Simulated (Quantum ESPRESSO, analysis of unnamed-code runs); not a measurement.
Records of electronic-structure calculations.

## Vibrations at H_i in NaF (Fm-3m) from displaced atoms (Quantum ESPRESSO)

The cell holds 55 atoms: 27 Na, 27 F and 1 H. Cell: a = 9.853 Å, b = 9.853 Å, c = 9.853 Å, α = 60.0°, β = 60.0°, γ = 60.0°. It derives from NaF. Nearest the centre at fractional (0.573, 0.427, 0.427): F28 at 0.75 Å, H55 at 1.15 Å, Na45 at 1.62 Å, F26 at 2.18 Å, Na51 at 2.58 Å, Na29 at 2.58 Å, Na47 at 2.62 Å, F44 at 2.65 Å. The cell carries charge +1.

| Item | Value |
| --- | --- |
| method | Quantum ESPRESSO plane-wave DFT, PBEsol, GBRV 1.5 PBEsol potentials; relaxation of all atoms of a defect supercell at fixed charge in a uniform background (and 2 further levels or steps) |
| program | Quantum ESPRESSO 7.5 and analysis of the unnamed code runs 0.2.0 |
| settings of one run | cutoff 612.256 eV, 224 bands, valence F: 7.0, H: 1.0, Na: 9.0 e, potential kinds F: us, H: us, Na: us |
| cost | 31 runs, 19 min in all on 8 MPI ranks of Arm Neoverse V1, shared host (the runs of this entry) |
| notes | The cell carries charge +1 in a uniform background. Limits: harmonic modes at zero temperature, one cell at the zone centre, and PBEsol’s own bond lengths, which move frequencies by a few per cent; hydrogen in a bridge or a short hydrogen bond is strongly anharmonic, and modes on the outer displaced atoms depend on the cut. |
| atoms displaced | 5 |
| highest modes | 1730, 1546, 1081, 617 cm⁻¹ |
| highest mode lies on | H55, share 0.97 |

The highest mode lies at 1730 cm⁻¹, with a share of 0.97 on H55. In the relaxed cell the nearest neighbours of H55 are F28 at 1.15 Å, F26 at 1.15 Å and Na33 at 2.05 Å.

[Hosts, paths, dates, database ids (printed as entryN), source tags and the programs' standing remarks are cut or masked in the printed files.]
